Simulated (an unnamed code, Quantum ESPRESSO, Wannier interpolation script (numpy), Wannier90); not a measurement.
# CdAg: intrinsic spin Hall effect

Aim: the intrinsic spin Hall conductivity of CdAg and its change with filling.

Main program and level: unnamed code; PBE, plane waves, spinors with spin–orbit coupling; Wannier interpolation.

## (1) Starting point

It takes space group R-3m (No. 166, trigonal). The conventional cell has a = 3.021 Å, b = 3.021 Å, c = 14.350 Å, α = 90.00°, β = 90.00°, γ = 120.00°. Nearest to Cd lie 6 Ag at 2.96 Å and 6 Cd at 3.02 Å. Ag has 6 Cd at 2.96 Å and 6 Ag at 3.02 Å nearest. Farther neighbours are not listed.

The cell is taken from the Materials Project. The cell comes from a database of computed structures and need not be a phase that has been made.

## (2) The state with spin–orbit coupling

A spin Hall current needs spin–orbit coupling here, so the states are spinors from the start. The run fixes the density and the energy scale for the windows of the Wannier step. A path through the zone is solved too, as a test for the model.

input.yaml

```yaml
crystal:
  lattice:
    - [1.5107047226, 0.8722057783, 4.7833891744]
    - [-1.5107047226, 0.8722057783, 4.7833891744]
    - [0.0, -1.7444115566, 4.7833891744]
  atoms:
    - { symbol: Cd, position: [0.5, 0.5, 0.5] }
    - { symbol: Ag, position: [0.0, 0.0, 0.0] }
kpoints:
  mp_grid: { grid: [8, 8, 8] }
  band_path:
    path:
      - [0.0, 0.0, 0.0]
      - [0.5, 0.5, 0.5]
      - [0.811167951, 0.188832049, 0.5]
      - [0.5, -0.188832049, 0.188832049]
      - [0.5, 0.0, 0.0]
      - [0.0, 0.0, 0.0]
    npoints: 15
scf:
  occupations: { method: fermi_dirac, width: 0.05 }
  n_extra_bands: 15
  max_iter: 120
hamiltonian:
  xc: pbe
magnetization:
  noncollinear: true
  spin_orbit: true
output:
  write_bands: true
  eigenvalues: true
checkpoint:
  write: ck
```

Launch:

```
> dft run input.yaml --threads 2 --pin off --max-ram 6144MiB --backend cpu --events-out ev --progress --plain --runs-dir out
```

Numbers of over 12 decimals in the logs are rounded to 6 here.

Output:

```text
basis.fft_grid_basis auto: the FFT boxes are laid along the combinations [[1, 0, -1], [0, 1, -1], [0, 0, 1]] of the cell's own vectors, 3.021, 3.021 and 5.092 Å long. The dense box has 24×24×36 points. Along the cell's own vectors, as sized, it would have 36×36×36, 2.25 times as many. Of the 12 symmetry operations that the crystal satisfies within crystal.symmetry.tolerance (time reversal apart; of a slab, those that [...]
scf.n_extra_bands = 15 over 39 filled bands (N_el = 39.0): the run solves 54 bands
Engine: dft, aarch64-unknown-linux-gnu
Pseudopotentials: kind: paw_fr
Pseudopotential: Cd, paw_fr, valence charge 20, recommended cutoff 420 eV (normal), Cd.paw#standard-fr
Pseudopotential: Ag, paw_fr, valence charge 19, recommended cutoff 420 eV (normal), Ag.paw#standard-fr
Functional definition: PBE
  parameter kappa = 0.804
  parameter beta = 0.066725
  exchange = pbe_x(kappa = kappa, mu = beta*pi^2/3)
  correlation = pbe_c(beta = beta)
non-collinear run that drives no moment, with spin-orbit: no starting moment large enough to seed its density (crystal.atoms[].spin), no starting occupations that ask for one, no magnetisation constraint and no magnetic field, so the semilocal B_xc is pinned to zero
Crystal: 2 atoms, lattice volume = 37.817 Å³
Basis set: ecut = 420 eV, 717 PW (Γ), FFT grids on a1−a3, a2−a3, a3
Bands: 54, of which v1, the nominal top of the filled ones, is band 39 counted from 1 (38 counted from 0)
Symmetry: 12 space group operations + 12 with time reversal
Magnetic group: BNS 166.98 (UNI 1328), of the structure as read, at distance tolerance 3.4e-5 Å
k-points: 65 of 512
Projection manifold: j_resolved (fully-relativistic pseudo-atomic orbitals)
Non-local potential: Cd, projectors of the file, l = 0: 3, l = 1: 4, l = 2: 4, l = 3: 2
Non-local potential: Ag, projectors of the file, l = 0: 3, l = 1: 4, l = 2: 4, l = 3: 2
PAW form: soft (Blöchl's): semilocal exchange-correlation on the pseudo side does not see the compensation charge
PAW one-centre angular grid: Cd, 590 points (default); XC on 64 Gauss nodes
PAW one-centre angular grid: Ag, 590 points (default); XC on 96 Gauss nodes
Initial density: superposition of atomic densities (chi_scale 0.1, normalization cell, long waves kept (reshape's long-wave potential 0.00 eV rms))
Initial wavefunctions: pseudopotential atomic-orbital guess
Functional: x = pbe(κ = 0.804, μ = 0.219515), c = pbe(β = 0.066725)
SCF iter   1: F=—  HF=-15850.818453 eV  |F-HF|=—  |Δ(HF+E_count)|=         —  Δρ=8.21e-2  dr2=3.28e0  dr2_m=0.00e0 (ungated)  ethr=3.10e-3  |M|=0.00e0 ∫|m|=0.00e0 μB  |m|>n=0.0e0 m-floor=0.0e0 τ_xc=0.0e0  β_m=0.30  ⟨swp⟩=7.1  Hψ=8287  notcnv=0  defer=146
preconditioner: auto → Kerker (q_TF=auto, 2.742 Å⁻¹)  [metal: Δε(μ)=0.048 eV  Ē_g=15.206 eV  σ=0.050 eV  W_gap=0.23  n_scr=16 (ndim 8)  ℏωp=29.0 eV  f_vac=0.000  D(μ)=0.77/eV (n_scr^D=2)]
spin=Noncollinear: Kerker preconditioning applied to the charge; magnetization (m_x, m_y, m_z) channels mix plain (no charge-response kernel on spin).
SCF iter   2: F=—  HF=-15850.303756 eV  |F-HF|=—  |Δ(HF+E_count)|=   5.15e-1  Δρ=4.09e-2  dr2=9.24e-1  dr2_m=0.00e0 (ungated)  ethr=3.10e-3  |M|=0.00e0 ∫|m|=0.00e0 μB  |m|>n=0.0e0 m-floor=0.0e0 τ_xc=0.0e0  β_m=0.44  ⟨swp⟩=2.0  Hψ=2477  notcnv=0  defer=530
preconditioner: auto → none  [insulator: Δε(μ)=0.215 eV  Ē_g=15.377 eV  σ=0.050 eV  W_gap=0.65  n_scr=16 (ndim 8)  ℏωp=29.0 eV  f_vac=0.000  D(μ)=0.83/eV (n_scr^D=2)  ε∞_Penn≈4.5]
SCF iter   3: F=—  HF=-15850.097388 eV  |F-HF|=—  |Δ(HF+E_count)|=   2.06e-1  Δρ=1.09e-2  dr2=2.22e-2  dr2_m=0.00e0 (ungated)  ethr=2.37e-3  |M|=0.00e0 ∫|m|=0.00e0 μB  |m|>n=0.0e0 m-floor=0.0e0 τ_xc=0.0e0  β_m=0.61  ⟨swp⟩=2.0  Hψ=2142  notcnv=0  defer=534
SCF iter   4: F=—  HF=-15850.100518 eV  |F-HF|=—  |Δ(HF+E_count)|=   3.13e-3  Δρ=2.89e-3  dr2=2.78e-3  dr2_m=0.00e0 (ungated)  ethr=5.69e-5  |M|=0.00e0 ∫|m|=0.00e0 μB  |m|>n=0.0e0 m-floor=0.0e0 τ_xc=0.0e0  β_m=0.58  ⟨swp⟩=2.0  Hψ=3508  notcnv=0  defer=534
SCF iter   5: F=—  HF=-15850.100402 eV  |F-HF|=—  |Δ(HF+E_count)|=   1.16e-4  Δρ=9.17e-4  dr2=2.27e-4  dr2_m=0.00e0 (ungated)  ethr=7.12e-6  |M|=0.00e0 ∫|m|=0.00e0 μB  |m|>n=0.0e0 m-floor=0.0e0 τ_xc=0.0e0  β_m=0.54  ⟨swp⟩=2.3  Hψ=2527  notcnv=0  defer=534
SCF iter   6: F=—  HF=-15850.100398 eV  |F-HF|=—  |Δ(HF+E_count)|=   4.07e-6  Δρ=3.59e-4  dr2=5.13e-5  dr2_m=0.00e0 (ungated)  ethr=5.81e-7  |M|=0.00e0 ∫|m|=0.00e0 μB  |m|>n=0.0e0 m-floor=0.0e0 τ_xc=0.0e0  β_m=0.65  ⟨swp⟩=2.2  Hψ=2501  notcnv=0  defer=534
SCF iter   7: F=—  HF=-15850.100409 eV  |F-HF|=—  |Δ(HF+E_count)|=   1.09e-5  Δρ=7.13e-5  dr2=3.07e-6  dr2_m=0.00e0 (ungated)  ethr=1.32e-7  |M|=0.00e0 ∫|m|=0.00e0 μB  |m|>n=0.0e0 m-floor=0.0e0 τ_xc=0.0e0  β_m=0.67  ⟨swp⟩=2.1  Hψ=1969  notcnv=0  defer=534
SCF iter   8: F=-15850.100408 eV  HF=-15850.100408 eV  |F-HF|=6.20e-8  |Δ(HF+E_count)|=   5.88e-7  Δρ=1.36e-5  dr2=9.36e-8  dr2_m=0.00e0 (ungated)  ethr=2.56e-10  |M|=0.00e0 ∫|m|=0.00e0 μB  |m|>n=0.0e0 m-floor=0.0e0 τ_xc=0.0e0  ⟨swp⟩=7.9  Hψ=7367  notcnv=0
SCF 1 converged in 8 iterations: F = -15850.100408 eV  dr2 = 9.36e-8
  greatest PAW one-centre occupation: 1.000 electrons in one spin orbital (limit 2), on the Ag atom at site 1 (counted from 0), in its partial waves of l = 0
NSCF: frozen V_eff on 76 k-points
SCF converged after 8 iterations
Magnetization: |M| = 0.0000 μB,  M = (+0.0000, +0.0000, +0.0000) μB
Absolute magnetization: 0.0000 μB (∫|m|)
  site 0: m = (+0.0000, +0.0000, +0.0000) μB, |m| = 0.0000 μB  (R = 1.22 Å)
  site 1: m = (+0.0000, +0.0000, +0.0000) μB, |m| = 0.0000 μB  (R = 1.22 Å)
Free energy (F): -15850.100408 eV
Harris-Foulkes:  -15850.100408 eV  (|F-HF|=6.20e-8)
Internal energy: -15850.095188 eV  (E = F + TS)
E sigma→0 (E₀):  -15850.097798 eV
Entropy (-TS):   -0.005220 eV (-2.610 meV/atom)
Fermi energy:    16.354868 eV
--- Per-component energies (eV) ---
  E_band       = -621.317816
  E_kinetic    = 1032.184548
  E_local      = -5052.243989  (includes V_loc(G=0)·N_el)
  E_nonlocal   = 108.341975
  E_hartree    = 2347.675411
  E_xc         = -362.522800
  E_vxc        = -457.805889  (∫ρ·V_xc dr)
  E_paw        = -7986.505987  (= ΣΔE_a)
  E_vpaw       = -947.154216  (= ΣTr[D̂ρ^β])
  E_aug_tail   = 0.000324  (compensation charges beyond the density's cutoff)
  E_ewald      = -5937.024669
  E_smearing   = -0.005220  (= −TS)
  E_closure    = 0.000000  (closes the sum)
  Σ components = -15850.100408   (vs F -15850.100408, Δ=0.00e0)
--- Band table (eV; the first three rows and the last of 65) ---
  k-point 0: bands = [... 35 lower, 12.2406, 12.4911, 12.4911, 14.8670, 14.8670, 17.7752, 17.7752, 29.6340, ... 11 higher]
  k-point 1: bands = [... 35 lower, 11.9723, 12.3571, 12.3571, 15.5491, 15.5491, 18.0955, 18.0955, 27.3893, ... 11 higher]
  k-point 2: bands = [... 35 lower, 12.1201, 12.3536, 12.3536, 16.7213, 16.7213, 19.3592, 19.3592, 23.0473, ... 11 higher]
  k-point 64: bands = [... 35 lower, 11.7817, 12.1828, 12.1828, 12.3988, 12.3988, 25.3350, 25.3350, 25.6933, ... 11 higher]
```

Elapsed: 21 s, on 2 threads of Arm Neoverse V1, shared host; peak memory 0.54 GiB; 40 s of CPU time.

Reading the cycles: dr2 is the Hartree energy of the density residual (eV), the measure of convergence; HF is the Harris–Foulkes estimate of the energy, which meets the free energy F at convergence.

Read from the output:

| Property | Result |
| --- | --- |
| Fermi energy | 16.35 eV |

The run, held to time reversal, converged; its Fermi energy lies at 16.35 eV on this program's zero.

## (3) The Wannier set

The dense sums are done on a tight-binding model made from this coarse mesh. The frozen window covers the Fermi energy, where the model has to be best; the outer window reaches high to give the trial orbitals states to project on.

Trial orbitals: Cd 5s, Cd 5p, Cd 4d, Ag 5s, Ag 5p and Ag 4d (36 spinor functions). The windows are counted from the Fermi energy of the run before: outer to 35.0 eV above it, frozen to 3.0 eV.

input.yaml, the sections that differ from step 2:

```yaml
kpoints:
  mp_grid: { grid: [8, 8, 8] }
checkpoint:
  read: ck
output:
  wannier:
    kmesh: [5, 5, 5]
    projections:
      - { species: Cd, l: s, shell: 5 }
      - { species: Cd, l: p, shell: 5 }
      - { species: Cd, l: d, shell: 4 }
      - { species: Ag, l: s, shell: 5 }
      - { species: Ag, l: p, shell: 5 }
      - { species: Ag, l: d, shell: 4 }
    seedname: w
    disentanglement: { window: [6.24, 51.41], frozen_window: [6.24, 19.35] }
# crystal, scf, hamiltonian, magnetization: as in step 2
```

Output:

```text
[...]
Cd: the file doesn't list 5p, so it is added from the neutral free atom; the dataset's partial waves leave at most 1.4e-2 of an orbital's norm unspanned inside its sphere
Ag: the file doesn't list 5p, so it is added from the neutral free atom; the dataset's partial waves leave at most 1.1e-2 of an orbital's norm unspanned inside its sphere
[...]
Crystal: 2 atoms, lattice volume = 37.817 Å³
Basis set: ecut = 420 eV, 717 PW (Γ), FFT grids on a1−a3, a2−a3, a3
Bands: 54, of which v1, the nominal top of the filled ones, is band 39 counted from 1 (38 counted from 0)
Symmetry: 12 space group operations + 12 with time reversal
[...]
k-points: 65 of 512
Projection manifold: j_resolved (fully-relativistic pseudo-atomic orbitals)
[...]
Stability of the state it starts from, as read at its close in the noncollinear treatment: not read negative (Ritz values of 1 − χ₀K, real part plus size of imaginary part, from 0.98 to 1.1, by its mixing steps under the symmetry group of the SCF that read it)
[...]
iter 1 solved again at ethr=7.37e-6 eV; its pass at ethr=3.10e-3 eV (dr2=2.88e-3 eV) is discarded
SCF iter   1: F=—  HF=-15850.100399 eV  |F-HF|=—  |Δ(HF+E_count)|=         —  Δρ=1.41e-5  dr2=9.70e-8  dr2_m=0.00e0 (ungated)  ethr=7.37e-6  |M|=0.00e0 ∫|m|=0.00e0 μB  |m|>n=0.0e0 m-floor=0.0e0 τ_xc=0.0e0  β_m=0.30  ⟨swp⟩=2.9  Hψ=11232  notcnv=0
eigensolver tolerance schedule: the retry pair's looser diagonalisation over-reported the residual by 29633.65 of it (diagonalisation noise at an unbounded share of the residual, at the tolerance the schedule requests for it); recorded, not acted on — ethr = c·dr2/N_el stays at c = 1.0e-1
[...]
SCF iter   2: F=—  HF=-15850.100408 eV  |F-HF|=—  |Δ(HF+E_count)|=   9.59e-6  Δρ=8.34e-6  dr2=3.90e-8  dr2_m=0.00e0 (ungated)  ethr=2.49e-10  |M|=0.00e0 ∫|m|=0.00e0 μB  |m|>n=0.0e0 m-floor=0.0e0 τ_xc=0.0e0  β_m=0.50  ⟨swp⟩=5.6  Hψ=6439  notcnv=0
SCF iter   3: F=-15850.100408 eV  HF=-15850.100408 eV  |F-HF|=3.00e-9  |Δ(HF+E_count)|=   1.63e-9  Δρ=2.91e-6  dr2=4.98e-9  dr2_m=0.00e0 (ungated)  ethr=9.99e-11  |M|=0.00e0 ∫|m|=0.00e0 μB  |m|>n=0.0e0 m-floor=0.0e0 τ_xc=0.0e0  ⟨swp⟩=1.0  Hψ=4051  notcnv=0
SCF 1 converged in 3 iterations: F = -15850.100408 eV  dr2 = 4.98e-9
[...]
NSCF: frozen V_eff on 21 k-points
the Wannier pass solved 21 of the 125 points of its mesh, and has the states at the others by symmetry: states obtained by the crystal's operations at points that were solved too leave a residual of 6.38e-13 eV (read by the count's bands and the next), within 5.56e-6 eV
[...]
SCF converged after 3 iterations
Magnetization: |M| = 0.0000 μB,  M = (+0.0000, +0.0000, +0.0000) μB
Absolute magnetization: 0.0000 μB (∫|m|)
  site 0: m = (+0.0000, +0.0000, +0.0000) μB, |m| = 0.0000 μB  (R = 1.22 Å)
  site 1: m = (+0.0000, +0.0000, +0.0000) μB, |m| = 0.0000 μB  (R = 1.22 Å)
Free energy (F): -15850.100408 eV
[...]
Internal energy: -15850.095188 eV  (E = F + TS)
E sigma→0 (E₀):  -15850.097798 eV
Entropy (-TS):   -0.005220 eV (-2.610 meV/atom)
Fermi energy:    16.354850 eV
[...]
--- Band table (eV; the first three rows and the last of 65) ---
  k-point 0: bands = [... 35 lower, 12.2404, 12.4909, 12.4909, 14.8670, 14.8670, 17.7752, 17.7752, 29.6340, ... 11 higher]
  k-point 1: bands = [... 35 lower, 11.9721, 12.3569, 12.3569, 15.5491, 15.5491, 18.0955, 18.0955, 27.3893, ... 11 higher]
  k-point 2: bands = [... 35 lower, 12.1199, 12.3534, 12.3534, 16.7213, 16.7213, 19.3592, 19.3592, 23.0473, ... 11 higher]
  k-point 64: bands = [... 35 lower, 11.7815, 12.1826, 12.1826, 12.3986, 12.3986, 25.3350, 25.3350, 25.6933, ... 11 higher]
```

Run time: 49 s. Hardware: 2 threads; peak memory 1 GiB.

The run wrote the overlaps, projections and energies for the next step.

## (4) Sums over the zone

The spin Berry curvature peaks sharply where spin–orbit coupling splits states near the Fermi energy, so the sum is repeated on finer meshes, and a temperature smooths the occupation step.

A script picks the subspace from the projections, lowers the spread by a short descent, and takes spin and orbital operators from the orthonormalised projections. Pairs of states closer than 0.02 eV are damped in the spin and orbital sums (the key broadening serves the optics alone). Meshes are rounded to multiples of the Wannier mesh, and the results are averaged over the point group, which imposes its zeros and equalities. The tops of the windows are set anew from the energies on the Wannier mesh. The key l_leaves_out drops the listed p shells from the orbital operator. 

berry.in

```
seed = w
model = projections
fermi_energy = 16.35487
temperature = 300
threads = 2
electrons = 23
meshes = 15 15 15  35 35 35  50 50 50
reduce_mesh = true
outer_window = 6.24 49.92
frozen_window = 6.24 19.35
subspace_iterations = 15
spread_steps = 150
start = atomic
l_leaves_out = 2 5  # p shells of the metals
broadening = 0.1
bands_file = bands.tsv
path = 0 0 0  0.5 0.5 0.5  0.81116795 0.18883205 0.5  0.5 -0.18883205 0.18883205  0.5 0 -0  0 0 0
check_window = 1.5
```

Launch:

```
> python berry.py berry.in
```

Output:

```text
Wannier interpolation of Berry-phase quantities

 bands 88, functions 36, k-points 125 (5 5 5), neighbours 8
 states in the outer window: 64 to 70; frozen: 24 to 26
 subspace: Omega_I = 26.4052 A^2 after 15 iterations; least singular value of the projections 1.11e-01; spread descent 45 steps; share on the trial orbitals 0.9934
 total spread 42.8341 A^2
   n      centre (A)                     spread (A^2)
   1    0.0000    0.0000    7.1751     1.6972
   2    0.0000    0.0000    7.1751     1.6972
   3    0.0000    0.0000    7.1751     2.0251
   4    0.0000    0.0000    7.1751     2.0251
   5    0.0000    0.0000    7.1751     1.8777
   6    0.0000    0.0000    7.1751     1.8777
[...]
sums are averaged over 24 operations of the point group (12 with time reversal)
 Fermi level of the model for 23 electrons at 300 K: 16.3431 eV (-12 meV from the typed one)

 bands on the path within 1.5 eV of the Fermi level: miss against the run's own, r.m.s. 89.0 meV, largest 173 meV (320 levels)
 model ready after 21 s

 anomalous Hall conductivity at the Fermi level (S/cm)
   mesh            T = 0: yz          zx          xy    |  T: yz          zx          xy       seconds   points summed
   15   15   15          0.0         0.0         0.0  |         0.0         0.0         0.0       5.0      3375
   35   35   35          0.0         0.0         0.0  |         0.0         0.0         0.0       7.8      5500
   50   50   50          0.0         0.0         0.0  |         0.0         0.0         0.0      19.9     14500
 mesh 15 15 15: spin Hall z:xy x:yz y:zx      23.8      57.0      59.0; orbital      57.9     -62.5     305.5; Nernst   0.000   0.000   0.000
 mesh 35 35 35: spin Hall z:xy x:yz y:zx      34.2      76.4      79.4; orbital      56.4     -57.0     326.6; Nernst   0.000   0.000   0.000
 mesh 50 50 50: spin Hall z:xy x:yz y:zx      22.2      65.7      68.0; orbital      67.4     -61.7     289.7; Nernst   0.000   0.000   0.000
 largest part removed by the averaging on the shifted mesh 15 15 15 (noise of model and mesh): ahc 0, shc 23, ohc 16

 at the Fermi level, T = 300 K: states below 23.001, density of states 0.521 /eV a cell
[...]
plasma energies xx yy zz (eV):    8.687    8.687    8.695
[...]
spin Hall conductivity ((hbar/e) S/cm); rows current, columns field
   x         0.1        0.0        0.0
             0.0       -0.1       65.7
             0.0      -68.0        0.0
   y         0.0       -0.1      -65.7
            -0.1        0.0        0.0
            68.0        0.0        0.0
   z         0.0       22.2        0.0
           -22.2        0.0        0.0
             0.0        0.0        0.0
 orbital (atom-centred) Hall conductivity ((hbar/e) S/cm); rows current, columns field
   x         7.2        0.0        0.0
             0.0       -7.2      -61.7
             0.0     -289.7        0.0
   y         0.0       -7.2       61.7
            -7.2        0.0        0.0
           289.7        0.0        0.0
   z         0.0       67.4        0.0
           -67.4        0.0        0.0
             0.0        0.0        0.0
[...]
done after 54 s
```

Elapsed: 54 s, on 2 threads; peak memory 0.63 GiB.

The model misses the run's bands near the Fermi energy by more than 50 meV r.m.s. or 400 meV, so its sums are not taken as properties.

Numbers from this step:

- least singular value of the projections: 0.1110
- miss along the path near the Fermi energy, r.m.s.: 0.08902 eV
- miss along the path near the Fermi energy, largest: 0.1725 eV

## (5) Summary of results

```yaml
hall_conductivities: none obtained
```

What this shows: No Hall value is taken from this chain: the model missed its limits, as told above.

[Logs and program files are shortened in this print: banners, set-up blocks, solver, clock and traceback lines can be left out without a mark of their own.]

[Logs are printed without paths, hosts, clocks, repeated set-up lines and the standing remarks that a program may print on its own settings, such as how far it seeks lower states.]

[Hosts, paths, dates, database ids (printed as entryN), source tags and the programs' standing remarks are cut or masked in the printed files.]

[Where a cell is said to come from a database of computed structures, the database is the Materials Project.]

[Lattice constants of own cells that a recipe calls measured were typed without a cited source.]

[This study's Quantum ESPRESSO runs used version 7.5.]
